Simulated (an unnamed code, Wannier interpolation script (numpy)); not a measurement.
**Strain and the Hall conductivities of LuP**

Aim: follow the Hall conductivities of LuP as the cell is strained.

Main program and level: unnamed code; LDA, plane waves, spinors with spin–orbit coupling; Wannier interpolation.

### Step 1. The structure

It takes space group Fm-3m (No. 225, cubic). Conventional cell: a = 5.524 Å, b = 5.524 Å, c = 5.524 Å, α = 90.00°, β = 90.00°, γ = 90.00°. Lu has 6 P at 2.76 Å nearest. P has 6 Lu at 2.76 Å nearest. Farther neighbours are not listed.

The cell is taken from the Materials Project. The cell comes from a database of computed structures and need not be a phase that has been made.

### Step 2. SCF on spinors, the unnamed code

A spin Hall current needs spin–orbit coupling here, so the states are spinors from the start. The run fixes the density and the energy scale for the windows of the Wannier step. A path through the zone is solved too, as a test for the model.

The input, input.yaml:

```yaml
crystal:
  lattice:
    - [0.0, 2.7618574834, 2.7618574834]
    - [2.7618574834, 0.0, 2.7618574834]
    - [2.7618574834, 2.7618574834, 0.0]
  atoms:
    - { symbol: Lu, position: [0.0, 0.0, 0.0] }
    - { symbol: P, position: [0.5, 0.5, 0.5] }
kpoints:
  mp_grid: { grid: [7, 7, 7] }
  band_path:
    path:
      - [0.0, 0.0, 0.0]
      - [0.5, 0.0, 0.5]
      - [0.625, 0.25, 0.625]
      - [0.375, 0.375, 0.75]
      - [0.0, 0.0, 0.0]
      - [0.5, 0.5, 0.5]
    npoints: 15
scf:
  occupations: { method: fermi_dirac, width: 0.05 }
  n_extra_bands: 20
  max_iter: 120
hamiltonian:
  xc: lda
magnetization:
  noncollinear: true
  spin_orbit: true
output:
  write_bands: true
  eigenvalues: true
checkpoint:
  write: ck
```

Run with:

```sh
$ dft run input.yaml --threads 4 --pin off --max-ram 9216MiB --backend cpu --events-out ev --progress --plain --runs-dir out
```

Numbers of over 12 decimals in the logs are rounded to 6 here.

The log of the run:

```text
scf.n_extra_bands = 20 over 30 filled bands (N_el = 30.0): the run solves 50 bands
Engine: dft, x86_64-unknown-linux-gnu
Pseudopotentials: kind: paw_fr
Pseudopotential: Lu, paw_fr, valence charge 25, recommended cutoff 420 eV (normal), Lu.paw#standard-fr
Pseudopotential: P, paw_fr, valence charge 5, recommended cutoff 420 eV (normal), P.paw#standard-fr
Functional definition: SPW92
[...]
k-point 0: bands = [... 26 lower, 12.9401, 12.9401, 12.9401, 12.9401, 13.6902, 13.6902, 13.6902, 13.6902, ... 16 higher]
  k-point 1: bands = [... 26 lower, 11.8522, 11.8522, 11.8685, 11.8685, 14.1450, 14.1450, 14.2060, 14.2060, ... 16 higher]
  k-point 2: bands = [... 26 lower, 10.7797, 10.7797, 10.7936, 10.7936, 14.7218, 14.7218, 15.2252, 15.2252, ... 16 higher]
  k-point 19: bands = [... 26 lower, 9.5039, 9.5039, 10.2491, 10.2491, 14.6109, 14.6109, 15.9930, 15.9930, ... 16 higher]
[key lines of the parts left out:]
SCF converged after 8 iterations
Magnetization: |M| = 0.0000 μB,  M = (+0.0000, +0.0000, +0.0000) μB
Free energy (F): -15238.555595 eV
Fermi energy:    12.148576 eV
```

Wall time 7.8 s (4 threads of Intel Xeon Platinum 8488C (Sapphire Rapids), shared host); peak memory 0.57 GiB; 24 s of CPU time.

Numbers from this step:

| Item | Value |
| --- | --- |
| Fermi energy | 12.15 eV |

The run, held to time reversal, converged; its Fermi energy lies at 12.15 eV on this program's zero.

### Step 3. The Wannier set

Hall sums need up to millions of k-points, far too many to solve directly. Wannier functions carry the Hamiltonian from a coarse mesh to any point. States in the frozen window are kept exactly on the mesh, and the wide outer window gives the s and p orbitals states to project on.

Trial orbitals: Lu 6s, Lu 6p, Lu 5d, Lu 4f, P 3s and P 3p (40 spinor functions). The windows are counted from the Fermi energy of the run before: outer to 32.6 eV above it, frozen to 3.0 eV.

input.yaml, the sections that differ from step 2:

```yaml
kpoints:
  mp_grid: { grid: [7, 7, 7] }
checkpoint:
  read: ck
output:
  wannier:
    kmesh: [4, 4, 4]
    projections:
      - { species: Lu, l: s, shell: 6 }
      - { species: Lu, l: p, shell: 6 }
      - { species: Lu, l: d, shell: 5 }
      - { species: Lu, l: f, shell: 4 }
      - { species: P, l: s, shell: 3 }
      - { species: P, l: p, shell: 3 }
    seedname: w
    disentanglement: { window: [1.06, 44.76], frozen_window: [1.06, 15.15] }
# crystal, scf, hamiltonian, magnetization: as in step 2
```

The log of the run:

```text
Lu: projections on atomic orbitals take those of the free atom [Kr 4d10] 4f14 5s2 5p6 5d1 6s2, of charge +0.00 (hamiltonian.pseudopotentials.projection_atoms); the dataset's partial waves leave at most 6.8e-7 of an orbital's norm unspanned inside its sphere
[...]
k-point 0: bands = [... 26 lower, 12.9401, 12.9401, 12.9401, 12.9401, 13.6902, 13.6902, 13.6902, 13.6902, ... 16 higher]
  k-point 1: bands = [... 26 lower, 11.8522, 11.8522, 11.8685, 11.8685, 14.1450, 14.1450, 14.2060, 14.2060, ... 16 higher]
  k-point 2: bands = [... 26 lower, 10.7797, 10.7797, 10.7936, 10.7936, 14.7218, 14.7218, 15.2251, 15.2251, ... 16 higher]
  k-point 19: bands = [... 26 lower, 9.5039, 9.5039, 10.2491, 10.2491, 14.6109, 14.6109, 15.9930, 15.9930, ... 16 higher]
[key lines of the parts left out:]
SCF converged after 2 iterations
Magnetization: |M| = 0.0000 μB,  M = (+0.0000, +0.0000, +0.0000) μB
Free energy (F): -15238.555595 eV
Fermi energy:    12.148573 eV
```

The job ended after 8.4 s (4 threads; peak memory 0.64 GiB; 23 s of CPU time).

The run warns that some states missed the solver's threshold; the test on the path below shows whether that reached the model.

The run wrote the overlaps, projections and energies for the next step.

### Step 4. Interpolation on dense meshes

The spin Berry curvature peaks sharply where spin–orbit coupling splits states near the Fermi energy, so the sum is repeated on finer meshes, and a temperature smooths the occupation step.

A script picks the subspace from the projections, lowers the spread by a short descent, and takes spin and orbital operators from the orthonormalised projections. Pairs of states closer than 0.02 eV are damped in the spin and orbital sums (the key broadening serves the optics alone). Meshes are rounded to multiples of the Wannier mesh, and the results are averaged over the point group, which imposes its zeros and equalities. The tops of the windows are set anew from the energies on the Wannier mesh. The key l_leaves_out drops the listed p shells from the orbital operator. 

The input, berry.in:

```
seed = w
model = projections
fermi_energy = 12.14858
temperature = 300
threads = 4
electrons = 22
meshes = 24 24 24  52 52 52  80 80 80
reduce_mesh = true
outer_window = 1.06 41.46
frozen_window = 1.06 15.15
subspace_iterations = 15
spread_steps = 150
start = atomic
l_leaves_out = 2  # p shells of the metals
broadening = 0.2
bands_file = bands.tsv
path = 0 0 0  0.5 0 0.5  0.625 0.25 0.625  0.375 0.375 0.75  0 0 0  0.5 0.5 0.5
check_window = 1.5
```

Run with:

```sh
$ python berry.py berry.in
```

The log of the run:

```text
Wannier interpolation of Berry-phase quantities

 bands 84, functions 40, k-points 64 (4 4 4), neighbours 8
 states in the outer window: 66 to 74; frozen: 22 to 32
 subspace: Omega_I = 29.2421 A^2 after 15 iterations; least singular value of the projections 1.04e-01; spread descent 24 steps; share on the trial orbitals 0.9915
 total spread 50.1724 A^2
   n      centre (A)                     spread (A^2)
   1    0.0000    0.0000    0.0000     2.4021
   2    0.0000    0.0000    0.0000     2.4021
   3    0.0000    0.0000    0.0000     2.7304
   4    0.0000    0.0000    0.0000     2.7304
   5    0.0000    0.0000    0.0000     2.7305
   6    0.0000    0.0000    0.0000     2.7305
[...]
sums are averaged over 96 operations of the point group (48 with time reversal)
 Fermi level of the model for 22 electrons at 300 K: 12.2352 eV (+87 meV from the typed one)

 bands on the path within 1.5 eV of the Fermi level: miss against the run's own, r.m.s. 52.7 meV, largest 266 meV (542 levels)
 model ready after 12 s

 anomalous Hall conductivity at the Fermi level (S/cm)
   mesh            T = 0: yz          zx          xy    |  T: yz          zx          xy       seconds   points summed
   24   24   24          0.0         0.0         0.0  |         0.0         0.0         0.0      19.9     13824
   52   52   52          0.0         0.0         0.0  |         0.0         0.0         0.0       7.7      5376
   80   80   80          0.0         0.0         0.0  |         0.0         0.0         0.0      22.0     16384
 mesh 24 24 24: spin Hall z:xy x:yz y:zx      -6.6      -6.6      -6.6; orbital    -339.1    -339.1    -339.1; Nernst   0.000   0.000   0.000
 mesh 52 52 52: spin Hall z:xy x:yz y:zx      -1.6      -1.6      -1.6; orbital    -344.9    -344.9    -344.9; Nernst   0.000   0.000   0.000
 mesh 80 80 80: spin Hall z:xy x:yz y:zx      -0.9      -0.9      -0.9; orbital    -344.1    -344.1    -344.1; Nernst   0.000   0.000   0.000
 largest part removed by the averaging on the shifted mesh 24 24 24 (noise of model and mesh): ahc 0, shc 2, ohc 11

 at the Fermi level, T = 300 K: states below 22.000, density of states 0.235 /eV a cell
[...]
plasma energies xx yy zz (eV):    2.888    2.888    2.888
[...]
spin Hall conductivity ((hbar/e) S/cm); rows current, columns field
   x         0.0        0.0        0.0
             0.0        0.0       -0.9
             0.0        0.9        0.0
   y         0.0        0.0        0.9
             0.0        0.0        0.0
            -0.9        0.0        0.0
   z         0.0       -0.9        0.0
             0.9        0.0        0.0
             0.0        0.0        0.0
 orbital (atom-centred) Hall conductivity ((hbar/e) S/cm); rows current, columns field
   x         0.0        0.0        0.0
             0.0        0.0     -344.1
             0.0      344.1        0.0
   y         0.0        0.0      344.1
             0.0        0.0        0.0
          -344.1        0.0        0.0
   z         0.0     -344.1        0.0
           344.1        0.0        0.0
             0.0        0.0        0.0
[...]
done after 62 s
```

Wall time 63 s (4 threads); peak memory 0.43 GiB.

The model misses the run's bands near the Fermi energy by more than 50 meV r.m.s. or 400 meV, so its sums are not taken as properties.

Numbers from this step:

```yaml
least_singular_value_of_the_projections: 0.1040
miss_along_the_path_near_the_fermi_energy_r_m_s: 0.05271 eV
miss_along_the_path_near_the_fermi_energy_largest: 0.2663 eV
```

### Step 5. The state with spin–orbit coupling, the unnamed code

The cell is changed (volume strain -0.060, counted from the unstrained cell), and the chain is run anew.

The cell differs from the one that the last finished run ended in (a 3.906 → 3.826 Å, b 3.906 → 3.826 Å, c 3.906 → 3.826 Å).

input.yaml, the sections that differ from step 3:

```yaml
crystal:
  lattice:
    - [0.0, 2.70547722, 2.70547722]
    - [2.70547722, 0.0, 2.70547722]
    - [2.70547722, 2.70547722, 0.0]
  atoms:
    - { symbol: Lu, position: [0.0, 0.0, 0.0] }
    - { symbol: P, position: [0.5, 0.5, 0.5] }
kpoints:
  mp_grid: { grid: [7, 7, 7] }
  band_path:
    path:
      - [0.0, 0.0, 0.0]
      - [0.5, 0.0, 0.5]
      - [0.625, 0.25, 0.625]
      - [0.375, 0.375, 0.75]
      - [0.0, 0.0, 0.0]
      - [0.5, 0.5, 0.5]
    npoints: 15
output:
  write_bands: true
  eigenvalues: true
checkpoint:
  write: ck
# scf, hamiltonian, magnetization: as in step 3
```

Run with:

```sh
$ dft run input.yaml --threads 4 --pin off --max-ram 9216MiB --backend cpu --events-out ev --progress --plain --runs-dir out
```

The log of the run:

```text
[...]
Crystal: 2 atoms, lattice volume = 39.606 Å³
Basis set: ecut = 420 eV, 749 PW (Γ)
Bands: 50, of which v1, the nominal top of the filled ones, is band 30 counted from 1 (29 counted from 0)
Symmetry: 48 space group operations + 48 with time reversal
[...]
k-points: 20 of 343
Projection manifold: j_resolved (fully-relativistic pseudo-atomic orbitals)
[...]
k-point 0: bands = [... 26 lower, 14.0080, 14.0080, 14.0080, 14.0080, 14.5886, 14.5886, 14.5886, 14.5886, ... 16 higher]
  k-point 1: bands = [... 26 lower, 12.7984, 12.7984, 12.8077, 12.8077, 15.0996, 15.0996, 15.1432, 15.1432, ... 16 higher]
  k-point 2: bands = [... 26 lower, 11.6391, 11.6391, 11.6587, 11.6587, 15.7697, 15.7697, 16.2398, 16.2398, ... 16 higher]
  k-point 19: bands = [... 26 lower, 10.3765, 10.3765, 11.1363, 11.1363, 15.6261, 15.6261, 17.0940, 17.0940, ... 16 higher]
[key lines of the parts left out:]
SCF converged after 9 iterations
Magnetization: |M| = 0.0000 μB,  M = (+0.0000, +0.0000, +0.0000) μB
Free energy (F): -15238.621095 eV
Fermi energy:    13.063234 eV
```

Wall time 7.1 s (4 threads); peak memory 0.56 GiB.

Read from the output:

```yaml
fermi_energy: 13.06 eV
```

The run, held to time reversal, converged; its Fermi energy lies at 13.06 eV on this program's zero.

### Step 6. Wannier functions

The Wannier step is made anew for this run.

Trial orbitals: Lu 6s, Lu 6p, Lu 5d, Lu 4f, P 3s and P 3p (40 spinor functions). The windows are counted from the Fermi energy of the run before: outer to 34.0 eV above it, frozen to 3.0 eV.

input.yaml, the sections that differ from step 5:

```yaml
kpoints:
  mp_grid: { grid: [7, 7, 7] }
checkpoint:
  read: ck
output:
  wannier:
    kmesh: [5, 5, 5]
    projections:
      - { species: Lu, l: s, shell: 6 }
      - { species: Lu, l: p, shell: 6 }
      - { species: Lu, l: d, shell: 5 }
      - { species: Lu, l: f, shell: 4 }
      - { species: P, l: s, shell: 3 }
      - { species: P, l: p, shell: 3 }
    seedname: w
    disentanglement:
      window: [1.73, 47.05]
      frozen_window: [1.73, 16.06]
      conv_tol: 1.0e-07
      mix: 0.5
    minimise: true
    conv_tol: 1.0e-05
    max_iter: 1500
    write_tb: true
# crystal, scf, hamiltonian, magnetization: as in step 5
```

The log of the run:

```text
[...]
Crystal: 2 atoms, lattice volume = 39.606 Å³
Basis set: ecut = 420 eV, 749 PW (Γ)
Bands: 50, of which v1, the nominal top of the filled ones, is band 30 counted from 1 (29 counted from 0)
Symmetry: 48 space group operations + 48 with time reversal
[...]
k-points: 20 of 343
Projection manifold: j_resolved (fully-relativistic pseudo-atomic orbitals)
[...]
WARN: <dir> 1616 periodic images of 1564 elements of H(R) lie 4.88e-4 to 1.95e-3 Å beyond their element's nearest image, near the 9.77e-4 Å window within which an element is shared among its images; whether they share it moves the interpolated H(k) by 1.8e-2 eV (Frobenius norm, root mean square over the Brillouin zone); at the model's own mesh points H(k) does not change
[key lines of the parts left out:]
SCF converged after 2 iterations
Magnetization: |M| = 0.0000 μB,  M = (+0.0000, +0.0000, +0.0000) μB
Free energy (F): -15238.621095 eV
Fermi energy:    13.063230 eV
```

Elapsed: 27 s, on 4 threads; peak memory 0.78 GiB.

Numbers from this step:

```yaml
gauge_invariant_spread: 29.09 Å²
total_spread: 36.09 Å²
line_searches_of_the_spread: 66
subspace_iterations: 128
mean_miss_of_frozen_states_between_mesh_points: 0.01222 eV
```

The run warns that some states missed the solver's threshold; the test on the path below shows whether that reached the model.

### Step 7. Berry-phase sums

The script again builds its own model from the overlaps and sums it.

The input, berry.in:

```
seed = w
model = projections
fermi_energy = 13.06323
temperature = 300
threads = 4
electrons = 22
meshes = 25 25 25  55 55 55  80 80 80
reduce_mesh = true
outer_window = 1.73 43.61
frozen_window = 1.73 16.06
subspace_iterations = 15
spread_steps = 150
start = atomic
broadening = 0.2
bands_file = bands.tsv
path = 0 0 0  0.5 0 0.5  0.625 0.25 0.625  0.375 0.375 0.75  0 0 0  0.5 0.5 0.5
check_window = 1.5
```

Run with:

```sh
$ python berry.py berry.in
```

The log of the run:

```text
Wannier interpolation of Berry-phase quantities

 bands 84, functions 40, k-points 125 (5 5 5), neighbours 8
 states in the outer window: 64 to 74; frozen: 22 to 32
 subspace: Omega_I = 30.0816 A^2 after 15 iterations; least singular value of the projections 9.22e-02; spread descent 28 steps; share on the trial orbitals 0.9919
 total spread 51.6429 A^2
   n      centre (A)                     spread (A^2)
   1    0.0000    0.0000    0.0000     2.4543
   2    0.0000    0.0000    0.0000     2.4543
   3    0.0000    0.0000    0.0000     2.8391
   4    0.0000    0.0000    0.0000     2.8391
   5    0.0000    0.0000    0.0000     2.8391
   6    0.0000    0.0000    0.0000     2.8391
[...]
sums are averaged over 96 operations of the point group (48 with time reversal)
 Fermi level of the model for 22 electrons at 300 K: 13.1682 eV (+105 meV from the typed one)

 bands on the path within 1.5 eV of the Fermi level: miss against the run's own, r.m.s. 22.6 meV, largest 76 meV (550 levels)
 model ready after 21 s

 anomalous Hall conductivity at the Fermi level (S/cm)
   mesh            T = 0: yz          zx          xy    |  T: yz          zx          xy       seconds   points summed
   25   25   25          0.0         0.0         0.0  |         0.0         0.0         0.0      21.3     15625
   55   55   55          0.0         0.0         0.0  |         0.0         0.0         0.0       9.3      7000
   80   80   80          0.0         0.0         0.0  |         0.0         0.0         0.0      25.9     18125
 mesh 25 25 25: spin Hall z:xy x:yz y:zx     -49.3     -49.3     -49.3; orbital    -307.2    -307.2    -307.2; Nernst   0.000   0.000   0.000
 mesh 55 55 55: spin Hall z:xy x:yz y:zx     -50.0     -50.0     -50.0; orbital    -305.5    -305.5    -305.5; Nernst   0.000   0.000   0.000
 mesh 80 80 80: spin Hall z:xy x:yz y:zx     -49.7     -49.7     -49.7; orbital    -304.1    -304.1    -304.1; Nernst   0.000   0.000   0.000
 largest part removed by the averaging on the shifted mesh 25 25 25 (noise of model and mesh): ahc 0, shc 18, ohc 17

 at the Fermi level, T = 300 K: states below 22.000, density of states 0.247 /eV a cell
[...]
plasma energies xx yy zz (eV):    3.085    3.085    3.085
[...]
spin Hall conductivity ((hbar/e) S/cm); rows current, columns field
   x         0.0        0.0        0.0
             0.0        0.0      -49.7
             0.0       49.7        0.0
   y         0.0        0.0       49.7
             0.0        0.0        0.0
           -49.7        0.0        0.0
   z         0.0      -49.7        0.0
            49.7        0.0        0.0
             0.0        0.0        0.0
 orbital (atom-centred) Hall conductivity ((hbar/e) S/cm); rows current, columns field
   x         0.0        0.0        0.0
             0.0        0.0     -304.1
             0.0      304.1        0.0
   y         0.0        0.0      304.1
             0.0        0.0        0.0
          -304.1        0.0        0.0
   z         0.0     -304.1        0.0
           304.1        0.0        0.0
             0.0        0.0        0.0
[...]
done after 78 s
```

Elapsed: 78 s, on 4 threads; peak memory 0.64 GiB; 4 min of CPU time.

Counting electrons on the dense mesh moves the Fermi energy by +105 meV from the typed one; the mesh and smearing of the self-consistent run and the miss of the model all enter. All sums of the script use the moved value.

The model follows the run's bands within 1.5 eV of the Fermi energy to 23 meV r.m.s. and 76 meV at worst, inside the 50 and 400 meV that were set as limits.

On the meshes from coarse to fine the spin Hall component z:xy at 300 K reads -49, -50 and -50 (hbar/e) S/cm. The last step changes it by under 1 %, so at the Fermi energy the sum has settled for this model.

(Part 1 of 2 ends here.)

[Logs and program files are shortened in this print: banners, set-up blocks, solver, clock and traceback lines can be left out without a mark of their own.]

[Logs are printed without paths, hosts, clocks, repeated set-up lines and the standing remarks that a program may print on its own settings, such as how far it seeks lower states.]

[Hosts, paths, dates, database ids (printed as entryN), source tags and the programs' standing remarks are cut or masked in the printed files.]

[Where a cell is said to come from a database of computed structures, the database is the Materials Project.]

[Lattice constants of own cells that a recipe calls measured were typed without a cited source.]
